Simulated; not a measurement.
# GaN (P6_3mc): V_Ga-H, q = +1, part 2 of 2

How does the lattice of GaN (P6_3mc) respond to V_Ga-H at charge +1, and which states lie at the filling edge? The model is a cell of 72 host atoms with 1 Ga taken out and 1 H put in.

Plane-wave PAW DFT, r2SCAN and HSE06; relaxation and single points of a defect supercell at fixed charge in a uniform background.

So far. Step 3 (Single point on the relaxed structure): Under r2SCAN at the first k-point of a 2×2×2 shifted mesh, the highest filled state is spin down, spread over 43 of 72 atoms, and the lowest empty one, 0.88 eV above it, is spin down, spread over 5 of 72 atoms.

## (4) Geometry, HSE06

Level of this step: plane-wave PAW DFT, HSE06; relaxation of all atoms of a supercell at fixed charge in a uniform background; PAW set soft_1.

A change of functional changes the forces, most of all where a carrier localises, so the structure is relaxed again under HSE06.

The sampling is now one point at (¼, ¼, ¼).

The input, qp1_M1.hrelax/input.yaml:

```yaml
crystal:
  checkpoint: "../qp1_M1.relax.run"
  host: checkpoint
total_charge: 1
basis:
  ecutwfc: 420
  xc_grid: 2
hamiltonian:
  xc: hse06
  pseudopotentials: { kind: paw, paw: { folder: soft_1 } }
kpoints:
  mp_grid: { grid: [1, 1, 1], shift: [0.25, 0.25, 0.25] }
magnetization:
  spin_polarized: true
  initial_magnetization: 1
  spin_locking: { lock_magnetization: hard }
scf:
  occupations: { method: fixed }
  max_iter: 100
output:
  forces: true
  charged_corrections:
    epsilon: [5.83, 5.83, 6.02]
    static_epsilon: [10.1, 10.1, 11.19]
    defect_position: [0.444444, 0.555556, 0.499553]
relax:
  f_tol: 0.03
  max_steps: 40
  escape_saddle: false
checkpoint:
  write: "../qp1_M1.hrelax.run"
  compress: false
  write_wavefunctions: true
  write_every: 100000
```

Launch:

```sh
dft run input.yaml --threads 32 --pin off --max-ram 84787MiB --backend cuda --events-out ev --progress --plain --runs-dir out --max-vram 78GiB
```

Numbers of over 12 decimals in the logs are rounded to 6 here.

Log:

```text
[...]
Warning: kpoints.mp_grid.shift: disabling space-group detection — at a shift other than 0 and half a step a hybrid functional's run that is held to the crystal's symmetry can end above its lowest state, and by default nothing tells of it, so the full k-mesh [...]
[...]
exact exchange: scf.exx.singularity resolves to wigner_seitz, which cuts the screened interaction at the faces of the exchange supercell's Wigner-Seitz cell, so that each pair interacts once, at the shortest of its separations (the periodic images that this [...]
[...]
davidson cushion auto → on  (no smearing: the cushion is to keep the highest requested band from converging to the state above it; pin scf.eigensolver.cushion to override)
[...]
Crystal: 72 atoms, lattice volume = 818.845 Å³
Basis set: ecut = 420 eV, 15995 PW (Γ), exchange–correlation on 128×128×144 points (8 copies of the dense FFT grid, shifted against one another)
[...]
Free energy (F): -146300.982451 eV
Frozen-core exchange: fock
[...]
Internal energy: -146300.982451 eV  (E = F + TS)
E sigma→0 (E₀):  -146300.982451 eV
Fermi energy:    8.253331 (↑ 8.226033, ↓ 8.253331) eV
[...]
--- Forces (eV/Å), atoms counted from 1 ---
  atom   1  Ga    -0.00095586     0.00051266     0.00028458
  atom   2  Ga     0.00039934    -0.00386746    -0.00011009
  [... 4 atoms left out ...]
  [... 66 more lines of this table ...]
  max |Σ_I F_I| component: 4.76e-4 eV/Å
[...]
--- Band table (eV) ---
[...]
guard bands above this table: 36 of the run's 390 bands. The solve was not asked for them (output.publish_guard_bands: true or output.eigenvalues: true publishes all)
--- Relaxed structure (3 steps of the walk, 3 accepted, 0 SCFs on fresh bases) ---
  F+E_penalty+E_count = -146300.98245084 eV   max|allowed force component| = 9.875e-3 eV/Å
  atoms:
    - { symbol: Ga, position: [0.222279, 0.110569, 0.248378], spin: 0.0 }
    - { symbol: Ga, position: [0.107563, 0.215431, 0.501080], spin: 0.0 }
    [... 4 atoms left out ...]
  [... 66 more lines of this table ...]
[key lines of the parts left out:]
Magnetization: 1.0000 μB (318.0000 up, 317.0000 down)
```

It took 33 s on 1 × NVIDIA GB200 with 32 threads of Arm Neoverse V2, shared host; peak memory 2.9 GiB.

The steps of the relaxation:

```tsv
step	energy less that of the first step (eV)	largest force component (eV/Å)
1	0.0000	0.2108
2	-0.0077	0.0786
3	-0.0090	0.0099
```

The atoms that moved most (Å):

```tsv
atom	dx	dy	dz	length
N39	0.000	0.000	0.015	0.015
Ga13	-0.007	-0.004	0.009	0.012
Ga9	-0.002	0.000	-0.012	0.012
Ga33	0.001	0.000	-0.012	0.012
Ga36	0.007	-0.004	0.008	0.011
Ga44	0.000	0.008	0.006	0.010
N11	-0.006	-0.006	-0.005	0.010
N34	0.007	-0.005	-0.005	0.010
```

The largest force component ends at 0.0099 eV/Å, within the tolerance of 0.03 eV/Å. The energy fell by 0.01 eV.

Neighbours of the ideal centre at the end:

```tsv
atom	distance (Å)
H72	0.986
N42	2.005
N34	2.183
N11	2.196
N39	2.198
Ga65	3.195
Ga41	3.200
Ga40	3.210
Ga13	3.214
Ga57	3.215
Ga10	3.215
Ga36	3.221
Ga26	3.222
Ga44	3.223
Ga9	3.232
N35	3.232
```

Neighbours of the added atoms: H72: N42 1.02, Ga40 2.46, Ga41 2.47 Å.

## (5) Levels and charges at this geometry

This run also reports how far each state near the gap is spread, and the spin density at the nuclei.

The input, qp1_M1.hyb/input.yaml:

```yaml
crystal:
  checkpoint: "../qp1_M1.hrelax.run"
  host: checkpoint
total_charge: 1
basis:
  ecutwfc: 420
  xc_grid: 2
hamiltonian:
  xc: hse06
  pseudopotentials: { kind: paw, paw: { folder: soft_1 } }
kpoints:
  mp_grid: { grid: [1, 1, 1], shift: [0.25, 0.25, 0.25] }
magnetization:
  spin_polarized: true
  initial_magnetization: 1
  spin_locking: { lock_magnetization: hard }
scf:
  occupations: { method: fixed }
  max_iter: 100
output:
  forces: true
  charged_corrections:
    epsilon: [5.83, 5.83, 6.02]
    static_epsilon: [10.1, 10.1, 11.19]
    defect_position: [0.444444, 0.555556, 0.499553]
  eigenvalues: true
  eigenstates: { localisation: true }
  efg: {}
checkpoint:
  read: "../qp1_M1.hrelax.run"
  write: "../qp1_M1.hyb.run"
  compress: false
  write_wavefunctions: false
  write_every: 100000
```

Log:

```text
[...]
Warning: checkpoint.read: spin seed differs: saved 132889320224…, current <digest>; [...]
[...]
Crystal: 72 atoms, lattice volume = 818.845 Å³
Basis set: ecut = 420 eV, 15995 PW (Γ), exchange–correlation on 128×128×144 points (8 copies of the dense FFT grid, shifted against one another)
Bands: 390, of which v1, the nominal top of the filled ones, is band 318 counted from 1 (317 counted from 0)
Symmetry: 1 space group operations
k-points: 1
[...]
Exchange kernel: α = 0.2500, screened, ω = 0.2079 Å⁻¹, Wigner–Seitz truncation, v(0) = 874.4011 eV·Å³, q-mesh 1×1×1, nearest image of the exchange supercell L = 9.55 Å, pair-density grid 45×45×48, without the augmentation charges, whose exchange is taken in [...]
Frozen-core exchange: fock
[...]
SCF 2 converged in 4 iterations: F = -146300.982451 eV  dr2 = 1.70e-10
[...]
Magnetization: 1.0000 μB (318.0000 up, 317.0000 down)
Absolute magnetization: 3.2561 μB (∫|ρ↑−ρ↓|, with the PAW one-centre terms)
[...]
Per-site moments (μB) at R_I (Å): [(8.459535986837136e-5, 0.800386), (0.000197646, 0.795213), (0.00078165, 0.794929), [... 6 left out ...]
Free energy (F): -146300.982451 eV
[...]
Internal energy: -146300.982451 eV  (E = F + TS)
E sigma→0 (E₀):  -146300.982451 eV
Fermi energy:    8.253333 (↑ 8.226036, ↓ 8.253333) eV
[...]
--- Forces (eV/Å), atoms counted from 1 ---
  atom   1  Ga    -0.00097795     0.00066339     0.00029844
  atom   2  Ga     0.00053014    -0.00429270     0.00004363
  [... 4 atoms left out ...]
  [... 66 more lines of this table ...]
  max |Σ_I F_I| component: 3.36e-5 eV/Å
[...]
--- Band table (eV) ---
[...]
```

Wall time 15 s (1 × NVIDIA GB200 with 32 threads); peak memory 2.8 GiB; 2.9 min of CPU time.

Under HSE06 at one point at (¼, ¼, ¼), the highest filled state is spin down, spread over 43 of 72 atoms, and the lowest empty one, 1.89 eV above it, is spin down, spread over 5 of 72 atoms.

The largest moments in the atoms' spheres: N11 0.62, N39 0.62, N34 -0.61, N15 0.04, N38 0.04, N46 0.04 μB.

From the caveats of place-levels on the HSE06 run of this state at one point at (¼, ¼, ¼), each cut to its opening words:

- charge +1 (1 μB): how wide its charge is, is not read beside other atoms or cores, and a band state would take no correction
- charge +1 (1 μB): flagged: stability check not made

## (6) What came out

```
charge                                                                    : +1
total moment                                                              : 1.00 μB, locked in the input
energy gained in the first finished relaxation of this state as set up    : 2.51 eV, from the start as set up
largest displacement from the places given at the start (HSE06)           : 0.25 Å, counted against the far atoms
atoms nearest to the centre (HSE06)                                       : H 0.99, N 2.01, N 2.18, N 2.20, N 2.20, Ga 3.19, Ga 3.20, Ga 3.21, Ga 3.21, Ga 3.22, Ga 3.22, Ga 3.22, Ga 3.22, Ga 3.22 Å
correction by place-levels, image charge and alignment (HSE06)            : -0.08 eV
highest filled state at the first k-point (r2SCAN, 2×2×2 shifted mesh)    : spin down, spread over 43 of 72 atoms
lowest empty state at the first k-point (r2SCAN, 2×2×2 shifted mesh)      : 0.88 eV above it, spin down, spread over 5 of 72 atoms
largest moment in an atom's sphere (r2SCAN, 2×2×2 shifted mesh)           : 0.60 μB on N39, 2.2 Å from the centre; 2 others come within a tenth of that
highest filled state at the first k-point (HSE06, one point at (¼, ¼, ¼)) : spin down, spread over 43 of 72 atoms
lowest empty state at the first k-point (HSE06, one point at (¼, ¼, ¼))   : 1.89 eV above it, spin down, spread over 5 of 72 atoms
largest moment in an atom's sphere (HSE06, one point at (¼, ¼, ¼))        : 0.62 μB on N11, 2.2 Å from the centre; 2 others come within a tenth of that
```

In words: At charge +1 the cell relaxes by 2.51 eV from its start (a figure that depends in part on that start) in its first finished relaxation; after the last one (HSE06) atoms stand up to 0.25 Å from the places given at the start; at the first k-point (r2SCAN, 2×2×2 shifted mesh) the highest filled state is spread over 43 of 72 atoms and the lowest empty one lies 0.88 eV above it. place-levels (HSE06) holds charge +1 at 1 μB, and puts (+1/0) at 0.56 eV above the valence top, with a gap of 3.20 eV. The energy fell by 2.511 eV from the randomly displaced start; against the sites as typed, N11 ends farthest off, by 0.24 Å, once the mean shift is taken out. Under HSE06, from the first step to the last the energy fell by 0.009 eV, and the largest move was 0.015 Å (N39). Keep in mind (HSE06 results): one k-point off the zone centre stands for the whole zone.

[Logs are printed without paths, hosts, clocks, repeated set-up lines and the standing remarks that a program may print on its own settings, such as how far it seeks lower states.]

[Hosts, paths, dates, database ids (printed as entryN), source tags and the programs' standing remarks are cut or masked in the printed files.]

[A defect's name tells the site on which it was built; relaxed atoms can leave that site.]

[For some hosts the program warned that the k-mesh of the response run may be too coarse for force constants and the static dielectric constant; such warnings are not shown here.]
